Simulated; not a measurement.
## Where Ti_Mg puts its levels in the gap of MgF2 (P4_2/mnm)

Charge states of Ti_Mg in MgF2 (P4_2/mnm), set against the band edges. Model: a cell of 72 host atoms with 1 Mg taken out and 1 Ti put in.

Main program and level: unnamed code; place-levels on PBEsol runs: charge-transition levels and formation energies with image-charge correction and potential alignment at the atomic sites; PAW set soft_1.

## 1. Starting point

The cell holds 72 atoms: 23 Mg, 48 F and 1 Ti. Its edges and angles: a = 9.279 Å, b = 9.279 Å, c = 9.191 Å, α = 90.0°, β = 90.0°, γ = 90.0°. It derives from MgF2 (space group P4_2/mnm). Nearest the centre at fractional (0.500, 0.500, 0.667): Ti68 at 0.00 Å, F15 at 1.99 Å, F71 at 1.99 Å, F28 at 2.00 Å, F54 at 2.00 Å, F34 at 2.00 Å, F48 at 2.00 Å, Mg62 at 3.06 Å.

The host's dielectric constants go in as inputs: (2.03, 2.03, 2.06) for the electrons alone, (5.73, 5.73, 4.84) with the ions, from a response run on this crystal (DFPT, PBEsol) at that run's own cell.

The cell's shortest repeat is 9.2 Å.

## 2. What was run first

A transition level is the Fermi level at which two charge states cost the same, so each charge needs its own total energy, at its own relaxed structure.

Random displacements of about 0.05 Å break the site symmetry at the start, so that the relaxation can reach a distorted minimum if there is one. Forces are taken at one point at (¼, ¼, ¼). The cell holds 1 electron more than the neutral one, with a uniform background that keeps it neutral on the whole. The electron count is odd, so at least one spin is unpaired; this run locks the moment at 1 μB.

The sampling was tested on the host first: at the k-points planned (1x1x1 shifted 0.25 0.25 0.25) its energy lies 0.000 eV an atom from the dense-mesh value, under the bound of 0.02 eV set for this test; that bounds the host's error, not the defect's.

One of the inputs; charge, spin and start change from state to state.

The input, qm1_M1.relax/input.yaml:

```yaml
crystal:
  lattice:
    - [9.27873723, 0.0, 0.0]
    - [0.0, 9.27873723, 0.0]
    - [0.0, 0.0, 9.19092355]
  atoms:
    - { symbol: Mg, position: [0.25, 0.25, 0.16666667] }
    - { symbol: Mg, position: [0.0, 0.0, 0.0] }
[... 4 atom lines left out ...]
    - { symbol: Mg, position: [0.25, 0.25, 0.5] }
[... 5 atom lines left out ...]
    - { symbol: Mg, position: [0.25, 0.25, 0.83333333] }
[... 1 atom line left out ...]
    - { symbol: F, position: [0.34826869, 0.34826869, 0.66666667] }
[... 9 atom lines left out ...]
    - { symbol: Mg, position: [0.25, 0.75, 0.5] }
[... 2 atom lines left out ...]
    - { symbol: F, position: [0.40173131, 0.59826869, 0.5] }
[... 4 atom lines left out ...]
    - { symbol: F, position: [0.34826869, 0.84826869, 0.66666667] }
    - { symbol: F, position: [0.40173131, 0.59826869, 0.83333333] }
    - { symbol: F, position: [0.15173131, 0.65173131, 0.66666667] }
[... 7 atom lines left out ...]
    - { symbol: Mg, position: [0.75, 0.25, 0.5] }
[... 4 atom lines left out ...]
    - { symbol: F, position: [0.59826869, 0.40173131, 0.5] }
    - { symbol: Mg, position: [0.75, 0.25, 0.83333333] }
[... 1 atom line left out ...]
    - { symbol: F, position: [0.84826869, 0.34826869, 0.66666667] }
[... 1 atom line left out ...]
    - { symbol: F, position: [0.65173131, 0.15173131, 0.66666667] }
    - { symbol: F, position: [0.59826869, 0.40173131, 0.83333333] }
[... 1 atom line left out ...]
    - { symbol: Mg, position: [0.5, 0.5, 0.0] }
[... 4 atom lines left out ...]
    - { symbol: Mg, position: [0.75, 0.75, 0.5] }
    - { symbol: Mg, position: [0.5, 0.5, 0.33333333] }
[... 4 atom lines left out ...]
    - { symbol: Mg, position: [0.75, 0.75, 0.83333333] }
    - { symbol: Ti, position: [0.5, 0.5, 0.66666667], spin: 1.0 }
[... 2 atom lines left out ...]
    - { symbol: F, position: [0.65173131, 0.65173131, 0.66666667] }
    - { symbol: F, position: [0.59826869, 0.90173131, 0.83333333] }
  host:
    repeats: [2, 2, 3]
    atoms:
      - { symbol: Mg, position: [0.5, 0.5, 0.5] }
      - { symbol: Mg, position: [0.0, 0.0, 0.0] }
      - { symbol: F, position: [0.69653738, 0.69653738, 0.0] }
      - { symbol: F, position: [0.80346262, 0.19653738, 0.5] }
      - { symbol: F, position: [0.30346262, 0.30346262, 0.0] }
      - { symbol: F, position: [0.19653738, 0.80346262, 0.5] }
total_charge: -1
basis:
  ecutwfc: 420
  xc_grid: 2
hamiltonian:
  xc: pbesol
  pseudopotentials: { kind: paw, paw: { folder: soft_1 }, xc_functional: pbe }
kpoints:
  mp_grid: { grid: [1, 1, 1], shift: [0.25, 0.25, 0.25] }
magnetization:
  spin_polarized: true
  initial_magnetization: 1
  spin_locking: { lock_magnetization: hard }
scf:
  occupations: { method: fixed }
  max_iter: 80
output:
  forces: true
  charged_corrections:
    epsilon: [2.03, 2.03, 2.06]
    static_epsilon: [5.73, 5.73, 4.84]
    defect_position: [0.5, 0.5, 0.666667]
relax:
  f_tol: 0.02
  max_steps: 80
  random_displacement: { amplitude: 0.05, seed: 2441 }
checkpoint:
  write: "../qm1_M1.relax.run"
  compress: false
  write_wavefunctions: true
  write_every: 100000
```

Launch:

```bash
dft run input.yaml --threads 4 --pin off --max-ram 15073MiB --backend cpu --events-out ev --progress --plain --runs-dir out
```

The relaxed structure is kept and the sampling changed to a 2×2×2 shifted mesh.

The run of this state that the levels use, under PBEsol:

The input, qm1_M1.point/input.yaml:

```yaml
crystal:
  checkpoint: "../qm1_M1.relax.run"
  host: checkpoint
total_charge: -1
basis:
  ecutwfc: 420
  xc_grid: 2
hamiltonian:
  xc: pbesol
  pseudopotentials: { kind: paw, paw: { folder: soft_1 }, xc_functional: pbe }
kpoints:
  mp_grid: { grid: [2, 2, 2], shift: [0.5, 0.5, 0.5] }
magnetization:
  spin_polarized: true
  initial_magnetization: 1
  spin_locking: { lock_magnetization: hard }
scf:
  occupations: { method: fermi_dirac, width: 0.01 }
  max_iter: 80
output:
  forces: true
  eigenvalues: true
  charged_corrections:
    epsilon: [2.03, 2.03, 2.06]
    static_epsilon: [5.73, 5.73, 4.84]
    defect_position: [0.5, 0.5, 0.666667]
  eigenstates: { localisation: true }
  populations: true
  efg: {}
checkpoint:
  read: "../qm1_M1.relax.run"
  write: "../qm1_M1.point.run"
  compress: false
  write_wavefunctions: false
  write_every: 100000
```

Relaxations under PBEsol at one point at (¼, ¼, ¼); times on 4 threads of Arm Neoverse V2, shared host:

```csv
charge,moment (μB),occupations,outcome,steps,largest displacement against the far atoms (Å),time
−1,1,fixed,converged,4,0.11,2.6 min
−1,3,fixed,converged,6,0.16,4 min
0,0,fixed,not converged,-,-,65 s
0,0,fermi-dirac,converged,5,0.10,2.4 min
0,2,fixed,converged,5,0.11,2.6 min
+1,1,fixed,converged,4,0.07,2.4 min
+2,0,fixed,converged,5,0.13,1.9 min
```

Single points under PBEsol at a 2×2×2 shifted mesh; times on 4 threads of Arm Neoverse V2, shared host:

```csv
charge,moment (μB),occupations,outcome,time
−1,1,fermi-dirac,converged,9 min
−1,3,fermi-dirac,converged,3.6 min
0,0,fermi-dirac,converged,4.4 min
0,2,fermi-dirac,converged,3.1 min
+1,1,fermi-dirac,converged,3 min
+2,0,fermi-dirac,converged,70 s
```

Distances (Å) from Ti68 to the nearest atoms after relaxation with PBEsol:

```csv
charge,moment (μB),1.,2.,3.,4.,5.,6.
−1,1,F 2.05,F 2.05,F 2.11,F 2.11,F 2.11,F 2.11
−1,3,F 2.09,F 2.09,F 2.14,F 2.14,F 2.15,F 2.15
0,0,F 2.03,F 2.03,F 2.09,F 2.09,F 2.09,F 2.09
0,2,F 2.05,F 2.05,F 2.11,F 2.11,F 2.11,F 2.11
+1,1,F 1.93,F 1.93,F 1.99,F 1.99,F 1.99,F 1.99
+2,0,F 1.87,F 1.87,F 1.88,F 1.88,F 1.88,F 1.88
```

## 3. Levels against the band edges, PBEsol

A charged cell interacts with its images and the background, and its potential has another zero than the host's. place-levels removes the first by a point-charge model, screened by the static dielectric constant since the ions have relaxed around the charge, and the second by comparing potentials at atoms far from the defect.

The host is a run of the defect-free crystal in the same cutoffs, grids and k-points, so that basis and sampling errors cancel in part in the differences. Its band edges come from a run of the primitive cell that searches the zone for them. The host is run in a cell of 18 atoms on a matching mesh. Chemical potentials are energies per atom of Mg (hcp) and Ti (hcp), run with the same functional and cutoff.

The input, levels.point.yaml:

```yaml
host:
  run: host.point.run
  levels_from: { run: edges.point.run }
states: [qm1_M1.point.run, qm1_M3.point.run, q0.point.run, q0_M2.point.run, qp1_M1.point.run, qp2.point.run]
geometry_from:
  qm1_M1.point.run: qm1_M1.relax.run
  qm1_M3.point.run: qm1_M3.relax.run
  q0.point.run: q0.relax_smeared.run
  q0_M2.point.run: q0_M2.relax.run
  qp1_M1.point.run: qp1_M1.relax.run
  qp2.point.run: qp2.relax.run
  host.point.run: host.relax.run
chemical_potentials:
  Mg:
    energy: -1912.054729
    dataset: "<sha256 of the dataset>"
  Ti:
    energy: -2473.899945
    dataset: <sha256 of the dataset>
epsilon: [2.03, 2.03, 2.06]
static_epsilon: [5.73, 5.73, 4.84]
vertical:
  - { from: qm1_M1.point.run, to: qm1_M1.point_neutral.run }
  - { from: qm1_M3.point.run, to: qm1_M3.point_neutral.run }
  - { from: qp1_M1.point.run, to: qp1_M1.point_neutral.run }
  - { from: qp2.point.run, to: qp2.point_neutral.run }
```

Launch:

```bash
dft place-levels levels.point.yaml -- --threads 4 --pin off --max-ram 15073MiB
```

Numbers of over 12 decimals in the logs are rounded to 6 here.

Output:

```text
[... repeated set-up lines and file paths are left out, and long positions are rounded to six places ...]
(+2/+1) 2.404 eV above the valence edge, 4.484 eV under the conduction edge
(+1/0) 5.234 eV above the valence edge, 1.654 eV under the conduction edge
(0/-1) 6.887 eV above the valence edge (+7.699 eV without the band-filling correction), 0.000 eV under the conduction edge
formation energy of charge +2: -4.793 eV with the Fermi level at the valence edge
formation energy of charge +1: -2.390 eV with the Fermi level at the valence edge
formation energy of charge 0: +2.844 eV with the Fermi level at the valence edge
formation energy of charge -1: +9.731 eV with the Fermi level at the valence edge
vertical -1 to 0: no energy, since no alignment is typed
  the change from vertical[0].from (qm1_M1.point.run) to vertical[0].to (qm1_M1.point_neutral.run): by its potential at epsilon [2.03, 2.03, 2.06] it stands at 0.501 0.500 0.668, with an rms radius of about 6.7 Å (4.0 4.0 3.7 Å across the planes of the cell's [...]
vertical -1 to 0: no energy, since no alignment is typed
  the change from vertical[1].from (qm1_M3.point.run) to vertical[1].to (qm1_M3.point_neutral.run): by its potential at epsilon [2.03, 2.03, 2.06] it stands at 0.500 0.499 0.667, with an rms radius of about 4.1 Å (2.3 2.4 2.3 Å across the planes of the cell's [...]
vertical +1 to 0: no energy, since no alignment is typed
  the change from vertical[2].from (qp1_M1.point.run) to vertical[2].to (qp1_M1.point_neutral.run): by its spins about the atoms it stands at 0.500 0.499 0.667, with an rms radius of about 1.6 Å (0.8 0.8 1.0 Å across the planes of the cell's vectors); [...]
vertical +2 to 0: no energy, since no alignment is typed
[...]
of states[3] (q0_M2.point.run): stability_check_not_made
  of states[1] (qm1_M3.point.run): it parts from the run at its places by a charge that spreads by about 2.4 Å along one vector (1.6 Å or more is wide), by its potential at epsilon [2.03, 2.03, 2.06], taken for that of held ions (one typed too small widens [...]
  of states[0] (qm1_M1.point.run): it parts from the run at its places by a charge that spreads by about 4 Å along one vector (1.6 Å or more is wide), by its potential at epsilon [2.03, 2.03, 2.06], taken for that of held ions (one typed too small widens it), [...]
  of vertical[0].from (qm1_M1.point.run): its moments are held at its close (magnetization.spin_locking), by a field of 0.218 eV a Bohr magneton, and its energy and levels are of the state that this holds: a run that lets them go can end lower; [...]
  vertical[0].to (qm1_M1.point_neutral.run): levels filled in part (TS 0.033 eV): its energy is of no whole electron's
  of vertical[1].from (qm1_M3.point.run): it parts from the run at its places by a charge that spreads by about 2.4 Å along one vector (1.6 Å or more is wide), by its potential at epsilon [2.03, 2.03, 2.06], taken for that of held ions (one typed too small [...]
  vertical[1].to (qm1_M3.point_neutral.run): levels filled in part (TS 0.034 eV): its energy is of no whole electron's
  of vertical[2].from (qp1_M1.point.run): its displacements don't fall off away from the defect: farther atoms stand 0.014 Å off the host's places. [...]
  vertical[2].to (qp1_M1.point_neutral.run): levels filled in part (TS 0.027 eV): its energy is of no whole electron's
  of vertical[2].to (qp1_M1.point_neutral.run): its displacements don't fall off away from the defect: farther atoms stand 0.014 Å off the host's places. [...]
  of vertical[3].from (qp2.point.run): its displacements don't fall off away from the defect: farther atoms stand 0.019 Å off the host's places. [...]
  vertical[3].to (qp2.point_neutral.run): levels filled in part (TS 0.020 eV): its energy is of no whole electron's
  of vertical[3].to (qp2.point_neutral.run): its displacements don't fall off away from the defect: farther atoms stand 0.019 Å off the host's places. [...]
```

Wall time 0.6 s (4 threads of Arm Neoverse V2, shared host).

Levels between the charges placed, in eV above the valence top:

```csv
,gap (eV),(+2/+1),(+1/0),(0/−1)
PBEsol,6.89,2.40,5.23,6.89
```

Corrections by state:

```csv
charge,moment (μB),image terms and alignment (eV),band filling (eV),ε used,"over the lowest of its charge, as the program ranks them, band filling apart (eV)"
+2,0.0,1.789,-,"principal values (4.84, 5.73, 5.73)",0.000
+1,1.0,0.521,-,"principal values (4.84, 5.73, 5.73)",0.000
0,2.0,0.000,-,-,0.000
−1,3.0,0.197,-0.811,"principal values (4.84, 5.73, 5.73)",0.000
0,0.0,0.000,-,-,0.964
−1,1.0,0.150,-,"principal values (4.84, 5.73, 5.73)",0.042
```

The charged structures listed were also run neutral, and place-levels reads from each pair, by the potential or the spins, how wide the charge is by which they differ; that can be the carrier of either run.

```csv
charge,rms radius (Å),spread where it is widest against the cell (Å),wide from (Å),reading
+2,3.2,1.97,1.59,wide
+1,1.6,1.02,1.59,narrow
−1,4.1,2.41,1.61,wide
```

The neutral runs of these pairs need not share the spin of the lowest neutral state, and very wide values only mean spread over the cell.

From the program's caveats on the states, each cut to its opening words:

- charge +2: it parts from the run at its places by a charge that spreads by about 2 Å along one vector (1.6 Å or more is wide), by its potential at epsilon [2.03, 2.03, [...]
- charge +2: its alignment with the host at atomic sites is doubtful: the mean over the far sites moves by +0.1213 eV from their farther parts to their nearer, more than [...]
- charge +2: its displacements don't fall off away from the defect: farther atoms stand 0.019 Å off the host's places
- charge +1 (1 μB): its alignment with the host at atomic sites is doubtful: the mean over the far sites moves by +0.0663 eV from their farther parts to their nearer, more than [...]
- charge +1 (1 μB): its displacements don't fall off away from the defect: farther atoms stand 0.014 Å off the host's places
- charge +1 (1 μB), 0 (2 μB), −1 (1 μB): flagged: stability check not made
- charge −1 (3 μB): it parts from the run at its places by a charge that spreads by about 2.4 Å along one vector (1.6 Å or more is wide), by its potential at epsilon [2.03, 2.03, [...]
- charge −1 (3 μB): a band-filling correction moves a carrier to the host's band edge, which changes its energy by -0.811 eV
- charge −1 (1 μB): it parts from the run at its places by a charge that spreads by about 4 Å along one vector (1.6 Å or more is wide), by its potential at epsilon [2.03, 2.03, [...]
- charge −1 (1 μB): its moments are held at its close (magnetization.spin_locking), by a field of 0.218 eV a Bohr magneton, and its energy and levels are of the state that this [...]

The host's formation energy from the elements is -3.531 eV per atom; it sets how far the chemical potentials can move.

Limit set by the element alone; other compounds of these elements are not counted. Chemical potentials from the elements' reference states: F 0.00 eV, Mg -10.59 eV, Ti 0.00 eV. Formation energy by charge state (F-rich; gap 6.89 eV):

```csv
charge,at valence top (eV),at conduction bottom (eV),correction included (eV)
+2,-15.39,-1.61,1.79
+1,-12.98,-6.10,0.52
0,-7.75,-7.75,0.00
−1,-0.86,-7.75,-0.61
```

```tsv
Fermi level (eV)	lowest formation energy (eV)
0.00	-15.39
0.63	-14.13
1.25	-12.88
1.88	-11.63
2.50	-10.48
3.13	-9.85
3.76	-9.22
4.38	-8.60
5.01	-7.97
5.64	-7.75
6.26	-7.75
6.89	-7.75
```

Limit set by the element alone; other compounds of these elements are not counted. Chemical potentials from the elements' reference states: Mg 0.00 eV, F -5.30 eV, Ti 0.00 eV. Formation energy by charge state (Mg-rich; gap 6.89 eV):

```csv
charge,at valence top (eV),at conduction bottom (eV),correction included (eV)
+2,-4.79,8.98,1.79
+1,-2.39,4.50,0.52
0,2.84,2.84,0.00
−1,9.73,2.84,-0.61
```

Fermi level (eV), lowest formation energy (eV) and a bar from the least value:
```
     0.00      -4.79 
     0.63      -3.54 #####
     1.25      -2.29 ##########
     1.88      -1.04 ###############
     2.50       0.11 ###################
     3.13       0.74 ######################
     3.76       1.37 ########################
     4.38       2.00 ###########################
     5.01       2.62 #############################
     5.64       2.84 ##############################
     6.26       2.84 ##############################
     6.89       2.84 ##############################
```

## 4. Results

```yaml
gap_of_the_host: 6.89 eV (PBEsol)
level_plus_2_plus_1: 2.40 eV above the valence top
level_plus_1_over_0: 5.23 eV above the valence top
level_0_minus_1: 6.89 eV above the valence top, at the conduction bottom (7.70 eV above the valence top without the band-filling term)
lowest_of_the_charges_placed_just_above_the_valence_top_0p02_ev: +2
lowest_of_the_charges_placed_just_below_the_conduction_bottom_0p02_ev: 0
lowest_formation_energy_at_mid_gap_of_the_charges_run_f_rich: -9.54 eV
lowest_formation_energy_at_mid_gap_of_the_charges_run_mg_rich: 1.05 eV
```

What this shows: Of the charges placed (−1, 0, +1 and +2), the lowest changes at 2.40 eV (+2/+1) and 5.23 eV (+1/0) above the valence top, in a gap of 6.89 eV. Charges above +2 were not placed, so these runs say nothing of levels that involve them. States placed: +2 at 0 μB; +1 at 1 μB; 0 at 2 μB and 0 μB; −1 at 3 μB and 1 μB. Other spin states or structures, where not listed, weren't placed. The program finds carriers beyond a band edge of the host and adds a band-filling term at charge −1 (-0.81 eV); steps to such a charge show no bound level, and a defect level inside a band would be read the same way. Corrections reach 1.8 eV, so the cell is small for these charges and their levels are rough. Ti is taken at its element; compounds, which aren't counted here, bound the chemical potentials and would shift these formation energies. The lowest formation energy (F-rich) is negative across the gap, so the defect would form by itself: these chemical potentials lie beyond what competing compounds allow, or the host is unstable against it. The program doubts the alignment of potentials for at least one state, a sign that the cell is small. What this leaves open: PBEsol makes the gap too small and tends to spread out bound carriers; where a gas molecule sets a chemical potential or the host's formation energy, its binding is uncorrected.

[Logs are printed without paths, hosts, clocks, repeated set-up lines and the standing remarks that a program may print on its own settings, such as how far it seeks lower states.]

[Hosts, paths, dates, database ids (printed as entryN), source tags and the programs' standing remarks are cut or masked in the printed files.]

[Where a table of states has a column of steps, it counts the stored structures, which are thinned; the runs took as many ionic steps or more.]

[A defect's name tells the site on which it was built; relaxed atoms can leave that site.]

[For some hosts the program warned that the k-mesh of the response run may be too coarse for force constants and the static dielectric constant; such warnings are not shown here.]
